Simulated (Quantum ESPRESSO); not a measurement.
## CrBr2: energy against a fixed spin moment

Wanted: E(M) for CrBr2 from a parallel start.

Calculated with Quantum ESPRESSO 7.5; PBE; plane waves with GBRV 1.5 PBE potentials, no spin-orbit coupling.

### Step 1. The structure

It takes space group C2/m (No. 12, monoclinic). The conventional cell has a = 7.489 Å, b = 3.662 Å, c = 6.507 Å, α = 90.00°, β = 96.41°, γ = 90.00°. Nearest to Cr lie 6 Br at 2.55 to 3.20 Å. Nearest to Br lie 3 Cr at 2.55 to 3.20 Å. Farther neighbours and most contacts between anions are not listed.

The cell comes from Materials Project 2023-11-01, a database of computed structures, and need not be the stable phase.

### Step 2. No moment imposed

pw.in

```
&CONTROL
  calculation = 'scf'
  prefix = 'pwscf'
  outdir = './tmp'
  pseudo_dir = './pseudo'
  disk_io = 'nowf'
  tprnfor = .true.
  tstress = .true.
/
&SYSTEM
  ibrav = 0
  celldm(1) = 8
  nat = 3
  ntyp = 2
  ecutwfc = 40
  ecutrho = 280
  nbnd = 23
  occupations = 'smearing'
  smearing = 'fd'
  degauss = 0.00734986
  nspin = 2
  starting_magnetization(1) = 0.2143
  starting_magnetization(2) = 0
/
&ELECTRONS
  conv_thr = 6d-09
  electron_maxstep = 150
  mixing_beta = 0.3
/
ATOMIC_SPECIES
Cr     51.9961 cr_pbe_v1.5.uspp.F.UPF
Br     79.9040 br_pbe_v1.4.uspp.F.UPF
CELL_PARAMETERS alat
   0.8845498546720   -0.4325240586408    0.0000000000000
   0.8845498546720    0.4325240586408    0.0000000000000
  -0.1716927205632    0.0000000000000    1.5273583845774
ATOMIC_POSITIONS crystal
Cr      0.0000000000    0.0000000000    0.0000000000
Br      0.6457740000    0.6457740000    0.2332280000
Br      0.3542260000    0.3542260000    0.7667720000
K_POINTS automatic
6 6 6 0 0 0
```

Launch:

```sh
$ OMP_NUM_THREADS=1 mpirun -n 2 pw.x -nk 2 -in pw.in > pw.out
```

Output:

```text
Program PWSCF v.7.5 starts

     Message from routine setup:
     using ibrav=0 with symmetry is DISCOURAGED, use correct ibrav instead

     K-points division:     npool     =       2
     Subspace diagonalization in iterative solution of the eigenvalue problem:

     G-vector sticks info
     --------------------
     sticks:   dense  smooth     PW     G-vecs:    dense   smooth      PW
     Sum        1087     617    195                47327    20441    3653

     Using Slab Decomposition

     bravais-lattice index     =            0
     lattice parameter (alat)  =       8.0000  a.u.
     unit-cell volume          =     598.3751 (a.u.)^3
     number of atoms/cell      =            3
     number of atomic types    =            2
     number of electrons       =        28.00
     number of Kohn-Sham states=           23
     kinetic-energy cutoff     =      40.0000  Ry
     charge density cutoff     =     280.0000  Ry
     scf convergence threshold =      6.0E-09
     mixing beta               =       0.3000
     number of iterations used =            8  plain     mixing
     Exchange-correlation=  SLA  PW   PBX  PBC
                           (   1   4   3   4   0   0   0)

     celldm(1)=   8.000000  celldm(2)=   0.000000  celldm(3)=   0.000000
     celldm(4)=   0.000000  celldm(5)=   0.000000  celldm(6)=   0.000000

     crystal axes: (cart. coord. in units of alat)
               a(1) = (   0.884550  -0.432524   0.000000 )
               a(2) = (   0.884550   0.432524   0.000000 )
               a(3) = (  -0.171693   0.000000   1.527358 )

     reciprocal axes: (cart. coord. in units 2 pi/alat)
               b(1) = (  0.565259 -1.156005  0.063542 )
               b(2) = (  0.565259  1.156005  0.063542 )
               b(3) = ( -0.000000  0.000000  0.654725 )

     PseudoPot. # 1 for Cr read from file:
     cr_pbe_v1.5.uspp.F.UPF
     Pseudo is Ultrasoft + core correction, Zval = 14.0
     Generated by new atomic code, or converted to UPF format
     Using radial grid of  857 points,  6 beta functions with:
                l(1) =   0
                l(2) =   0
                l(3) =   1
                l(4) =   1
                l(5) =   2
                l(6) =   2
     Q(r) pseudized with  8 coefficients,  rinner =    0.950   0.950   0.950
                                                       0.950   0.950

     PseudoPot. # 2 for Br read from file:
     br_pbe_v1.4.uspp.F.UPF
     Pseudo is Ultrasoft + core correction, Zval =  7.0
     Generated by new atomic code, or converted to UPF format
     Using radial grid of  879 points,  6 beta functions with:
                l(1) =   0
                l(2) =   0
                l(3) =   1
                l(4) =   1
                l(5) =   2
                l(6) =   2
     Q(r) pseudized with  8 coefficients,  rinner =    1.100   1.100   1.100
                                                       1.100   1.100

     atomic species   valence    mass     pseudopotential
     Cr               14.00    51.99610     Cr( 1.00)
     Br                7.00    79.90400     Br( 1.00)

     Starting magnetic structure
     atomic species   magnetization
     Cr              0.214
     Br              0.000

      4 Sym. Ops., with inversion, found

   Cartesian axes

     site n.     atom                  positions (alat units)
         1        Cr     tau(   1) = (   0.0000000   0.0000000   0.0000000  )
         2        Br     tau(   2) = (   1.1023950   0.0000000   0.3562227  )
         3        Br     tau(   3) = (   0.4950119   0.0000000   1.1711356  )

     number of k points=    68  Fermi-Dirac smearing, width (Ry)=  0.0073
                       cart. coord. in units 2pi/alat
        k(    1) = (   0.0000000   0.0000000   0.0000000), wk =   0.0046296
        k(    2) = (   0.0000000   0.0000000   0.1091209), wk =   0.0092593
        k(    3) = (   0.0000000   0.0000000   0.2182417), wk =   0.0092593
        k(    4) = (   0.0000000   0.0000000  -0.3273626), wk =   0.0046296
        k(    5) = (   0.0942099   0.1926675   0.0105903), wk =   0.0185185
        [... 63 further k-points ...]

     Dense  grid:    47327 G-vectors     FFT dimensions: (  45,  45,  72)

     Smooth grid:    20441 G-vectors     FFT dimensions: (  32,  32,  50)

     Check: negative core charge=   -0.000002
     Generating pointlists ...
     new r_m :   0.2480 (alat units)  1.9839 (a.u.) for type    1
     new r_m :   0.2480 (alat units)  1.9839 (a.u.) for type    2

     Initial potential from superposition of free atoms

     starting charge      26.9999, renormalised to      28.0000

     negative rho (up, down):  8.307E-04 5.366E-04
     Starting wfcs are   18 randomized atomic wfcs +    5 random wfcs

     Self-consistent Calculation

     iteration #  1     ecut=    40.00 Ry     beta= 0.30
     Davidson diagonalization with overlap
     ethr =  1.00E-02,  avg # of iterations =  6.3

     Threshold (ethr) on eigenvalues was too large:
     Diagonalizing with lowered threshold

     Davidson diagonalization with overlap
     ethr =  5.78E-04,  avg # of iterations =  2.0

     negative rho (up, down):  4.624E-04 8.559E-04

     total energy              =    -269.29480069 Ry
     estimated scf accuracy    <       0.17753237 Ry

     total magnetization       =     3.99 Bohr mag/cell
     absolute magnetization    =     4.07 Bohr mag/cell

     iteration #  2     ecut=    40.00 Ry     beta= 0.30
     Davidson diagonalization with overlap
     ethr =  6.34E-04,  avg # of iterations =  1.9

     negative rho (up, down):  3.202E-05 1.714E-03

     total energy              =    -269.31842848 Ry
     estimated scf accuracy    <       0.03292705 Ry

     total magnetization       =     4.00 Bohr mag/cell
     absolute magnetization    =     4.11 Bohr mag/cell

     iteration #  3     ecut=    40.00 Ry     beta= 0.30
     Davidson diagonalization with overlap
     ethr =  1.18E-04,  avg # of iterations =  4.2

     negative rho (up, down):  0.000E+00 4.180E-03

     total energy              =    -269.32976779 Ry
     estimated scf accuracy    <       0.00831490 Ry

     total magnetization       =     4.00 Bohr mag/cell
     absolute magnetization    =     4.14 Bohr mag/cell

     [... further iterations left out ...]

     iteration #  7     ecut=    40.00 Ry     beta= 0.30
     Davidson diagonalization with overlap
     ethr =  1.09E-07,  avg # of iterations =  2.0

     negative rho (up, down):  0.000E+00 5.204E-03

     total energy              =    -269.33162263 Ry
     estimated scf accuracy    <       0.00000299 Ry

     total magnetization       =     4.00 Bohr mag/cell
     absolute magnetization    =     4.20 Bohr mag/cell

     iteration #  8     ecut=    40.00 Ry     beta= 0.30
     Davidson diagonalization with overlap
     ethr =  1.07E-08,  avg # of iterations =  2.0

     negative rho (up, down):  0.000E+00 5.197E-03

     total energy              =    -269.33162492 Ry
     estimated scf accuracy    <       0.00000031 Ry

     total magnetization       =     4.00 Bohr mag/cell
     absolute magnetization    =     4.20 Bohr mag/cell

     iteration #  9     ecut=    40.00 Ry     beta= 0.30
     Davidson diagonalization with overlap
     ethr =  1.12E-09,  avg # of iterations =  2.1

     negative rho (up, down):  0.000E+00 5.194E-03

     total energy              =    -269.33162569 Ry
     estimated scf accuracy    <       0.00000010 Ry

     total magnetization       =     4.00 Bohr mag/cell
     absolute magnetization    =     4.20 Bohr mag/cell

     iteration # 10     ecut=    40.00 Ry     beta= 0.30
     Davidson diagonalization with overlap
     ethr =  3.73E-10,  avg # of iterations =  2.0

     negative rho (up, down):  0.000E+00 5.194E-03

     Magnetic moment per site  (integrated on atomic sphere of radius R)
     atom   1 (R=0.248)  charge= 12.1026  magn=  3.5142
     atom   2 (R=0.248)  charge=  4.8468  magn= -0.0185
     atom   3 (R=0.248)  charge=  4.8468  magn= -0.0185

     End of self-consistent calculation

     Number of k-points >= 100: set verbosity='high' to print the bands.

     the Fermi energy is     4.9465 ev

!    total energy              =    -269.33162631 Ry
     estimated scf accuracy    <          1.1E-09 Ry
     smearing contrib. (-TS)   =      -0.00076944 Ry
     internal energy E=F+TS    =    -269.33085687 Ry

     The total energy is F=E-TS. E is the sum of the following terms:
     one-electron contribution =    -174.00471042 Ry
     hartree contribution      =      94.49453563 Ry
     xc contribution           =     -74.91758228 Ry
     ewald contribution        =    -114.90309980 Ry

     total magnetization       =     4.00 Bohr mag/cell
     absolute magnetization    =     4.20 Bohr mag/cell

     convergence has been achieved in  10 iterations

     negative rho (up, down):  0.000E+00 5.194E-03

     Forces acting on atoms (cartesian axes, Ry/au):

     atom    1 type  1   force =     0.00000000    0.00000000    0.00000000
     atom    2 type  2   force =    -0.00105766   -0.00000000   -0.00442690
     atom    3 type  2   force =     0.00105766    0.00000000    0.00442690

     Total force =     0.006437     Total SCF correction =     0.000031

     Computing stress (Cartesian axis) and pressure

     negative rho (up, down):  0.000E+00 5.194E-03
          total   stress  (Ry/bohr**3)                   (kbar)     P=       -2.02
  -0.00000865   0.00000000  -0.00000878           -1.27        0.00       -1.29
   0.00000000  -0.00002503   0.00000000            0.00       -3.68        0.00
  -0.00000878   0.00000000  -0.00000746           -1.29        0.00       -1.10

=------------------------------------------------------------------------------=
   JOB DONE.
=------------------------------------------------------------------------------=
```

Wall time 1.9 min (2 MPI ranks of Arm Neoverse N1, shared host); peak memory 0.42 GiB.

Spin moment in the atom's sphere by atom:

```
atom  spin moment in the atom's sphere (μB)
 Cr1                                   3.51
 Br2                                  -0.02
 Br3                                  -0.02
```

Numbers from this step:

```yaml
smearing_term_ts: 0.01047 eV
pressure: -0.2017 GPa
magnetization: 4 μB
absolute_magnetization: 4.199 μB
final_state: ferromagnetic
```

### Step 3. Moment fixed at 0 μB

The two spin channels are filled to separate Fermi energies, so that the total moment meets the target. Half of the up one less the down one is the slope dE/dM.

pw.in, as its differences from that of step 2:

```diff
@@ -16,3 +16,3 @@
   ecutrho = 280
-  nbnd = 23
+  nbnd = 24
   occupations = 'smearing'
@@ -21,4 +21,5 @@
   nspin = 2
-  starting_magnetization(1) = 0.2143
+  starting_magnetization(1) = 0.0107
   starting_magnetization(2) = 0
+  tot_magnetization = 0
 /
```

Output:

```text
     [... lines left out ...]
Program PWSCF v.7.5 starts
     [... lines left out ...]
     number of atoms/cell      =            3
     [... lines left out ...]
     number of electrons       =        28.00 (up:  14.00, down:  14.00)
     number of Kohn-Sham states=           24
     kinetic-energy cutoff     =      40.0000  Ry
     charge density cutoff     =     280.0000  Ry
     scf convergence threshold =      6.0E-09
     [... lines left out ...]
      4 Sym. Ops., with inversion, found
     [... lines left out ...]
     number of k points=    68  Fermi-Dirac smearing, width (Ry)=  0.0073
     [... lines left out ...]
     iteration # 22     ecut=    40.00 Ry     beta= 0.30
     [... lines left out ...]
     Magnetic moment per site  (integrated on atomic sphere of radius R)
     atom   1 (R=0.248)  charge= 12.0811  magn=  0.0001
     atom   2 (R=0.248)  charge=  4.8157  magn= -0.0000
     atom   3 (R=0.248)  charge=  4.8157  magn= -0.0000
     [... lines left out ...]
     the spin up/dw Fermi energies are     5.0810    5.0810 ev
!    total energy              =    -269.16578713 Ry
     estimated scf accuracy    <          5.1E-09 Ry
     smearing contrib. (-TS)   =      -0.02243179 Ry
     [... lines left out ...]
     total magnetization       =     0.00 Bohr mag/cell
     absolute magnetization    =     0.00 Bohr mag/cell
     convergence has been achieved in  22 iterations
     [... lines left out ...]
     Total force =     0.037014     Total SCF correction =     0.000015
     [... lines left out ...]
          total   stress  (Ry/bohr**3)                   (kbar)     P=      -46.98
     [... lines left out ...]
```

Run time: 4.2 min. Hardware: 2 MPI ranks; peak memory 0.42 GiB.

Read from the output:

* magnetization: 0 μB
* absolute magnetization: 0 μB
* half the difference of the two Fermi energies: 0 meV
* largest moment: 0 μB

### Step 4. Moment fixed at 0.9 μB

pw.in, as its differences from that of step 3:

```diff
@@ -16,3 +16,3 @@
   ecutrho = 280
-  nbnd = 24
+  nbnd = 25
   occupations = 'smearing'
@@ -21,5 +21,5 @@
   nspin = 2
-  starting_magnetization(1) = 0.0107
+  starting_magnetization(1) = 0.0643
   starting_magnetization(2) = 0
-  tot_magnetization = 0
+  tot_magnetization = 0.9
 /
```

Output:

```text
     [... lines left out ...]
Program PWSCF v.7.5 starts
     [... lines left out ...]
     number of atoms/cell      =            3
     [... lines left out ...]
     number of electrons       =        28.00 (up:  14.45, down:  13.55)
     number of Kohn-Sham states=           25
     kinetic-energy cutoff     =      40.0000  Ry
     charge density cutoff     =     280.0000  Ry
     scf convergence threshold =      6.0E-09
     [... lines left out ...]
      4 Sym. Ops., with inversion, found
     [... lines left out ...]
     number of k points=    68  Fermi-Dirac smearing, width (Ry)=  0.0073
     [... lines left out ...]
     iteration #128     ecut=    40.00 Ry     beta= 0.30
     [... lines left out ...]
[key lines of the parts left out:]
total energy              =    -269.17439309 Ry
total magnetization       =     0.90 Bohr mag/cell
```

Wall time 22 min (2 MPI ranks); peak memory 0.43 GiB.

Residual by cycle:

cycle, log10 residual and a bar from the least value:
```
        1        0.5 ##############################
       12       -2.3 #######
       24       -2.9 #
       35       -3.0 
       47       -2.7 ###
       58       -2.9 #
       70       -3.0 
       81       -2.5 #####
       93       -2.5 #####
      104       -3.1 
      116       -3.0 #
      127       -2.7 ###
```

The run was cut off at its time limit.

After 127 cycles the residual stands at 0.0022.

### Step 5. Moment fixed at 1.8 μB

pw.in, as its differences from that of step 4:

```diff
@@ -21,5 +21,5 @@
   nspin = 2
-  starting_magnetization(1) = 0.0643
+  starting_magnetization(1) = 0.1286
   starting_magnetization(2) = 0
-  tot_magnetization = 0.9
+  tot_magnetization = 1.8
 /
```

Output:

```text
     [... lines left out ...]
Program PWSCF v.7.5 starts
     [... lines left out ...]
     number of atoms/cell      =            3
     [... lines left out ...]
     number of electrons       =        28.00 (up:  14.90, down:  13.10)
     number of Kohn-Sham states=           25
     kinetic-energy cutoff     =      40.0000  Ry
     charge density cutoff     =     280.0000  Ry
     scf convergence threshold =      6.0E-09
     [... lines left out ...]
      4 Sym. Ops., with inversion, found
     [... lines left out ...]
     number of k points=    68  Fermi-Dirac smearing, width (Ry)=  0.0073
     [... lines left out ...]
     iteration #128     ecut=    40.00 Ry     beta= 0.30
     [... lines left out ...]
[key lines of the parts left out:]
total energy              =    -269.20610826 Ry
total magnetization       =     1.80 Bohr mag/cell
```

The job ended after 20 min (2 MPI ranks; peak memory 0.43 GiB).

Residual by cycle:

cycle, log10 residual and a bar from the least value:
```
        1        0.5 ##############################
       12       -1.5 ########
       24       -1.6 ######
       35       -2.0 ##
       47       -2.0 ##
       58       -1.8 ####
       70       -2.2 
       81       -2.0 ##
       93       -0.4 ####################
      104       -2.1 #
      116       -1.6 #######
      127       -1.9 ###
```

The run was cut off at its time limit.

After 127 cycles the residual stands at 0.013.

### Step 6. The curve

The runs not shown differ in the target, the start and the number of states alone. The point at 4.00 μB is the free run, entered with slope zero.

Table of energy over the lowest by total spin moment:

```
total spin moment (μB a cell)  energy over the lowest (meV a cell)
                         0.00                                 2256
                         2.70                                  962
                         3.60                                  286
                         4.00                                    0
                         4.50                                  749
                         5.40                                 2516
```

The dE/dM by total spin moment:

```
total spin moment (μB a cell)  dE/dM (meV/μB)
                         0.00         -0.0237
                         2.70            -548
                         3.60            -812
                         4.00               0
                         4.50            1694
                         5.40            2235
```

Largest site moment against total spin moment:

```
total spin moment (μB a cell)  largest site moment (μB)
                         0.00                    5.9e-5
                         2.70                      2.45
                         3.60                      3.21
                         4.00                      3.51
                         4.50                      3.64
                         5.40                      3.87
```

### Step 7. Outcome

| Item | Value |
| --- | --- |
| moment of the free run | 4.00 μB a cell |
| energy at zero total moment | 2256 meV a cell over the lowest |

In words: At zero total moment the site moments vanish, so the 2256 meV a cell is the energy of forming them. The points show one minimum alone. The free run has a whole-number moment, and the slope goes from -812 to 1694 meV/μB between its neighbours: a kink, as where a spin channel has a gap, so no stiffness is given. No converged point was had at 0.9 and 1.8 μB. The cell holds one seeded atom, so opposed orders, which may lie lower, cannot form in it. Energies are free energies at an electronic temperature of 1160 K, which lowers moments and differences where the moments are itinerant. No Hubbard term acts here. In such compounds local and semilocal functionals without one often delocalise the d electrons, and can shrink or lose moments and miss the size, sign and order of the couplings.

[Logs and program files are shortened in this print: banners, set-up blocks, solver, clock and traceback lines can be left out without a mark of their own.]

[Logs are printed without paths, hosts, clocks, repeated set-up lines and the standing remarks that a program may print on its own settings, such as how far it seeks lower states.]

[Hosts, paths, dates, database ids (printed as entryN), source tags and the programs' standing remarks are cut or masked in the printed files.]

[Where a cell is said to come from a database of computed structures, the database is the Materials Project.]
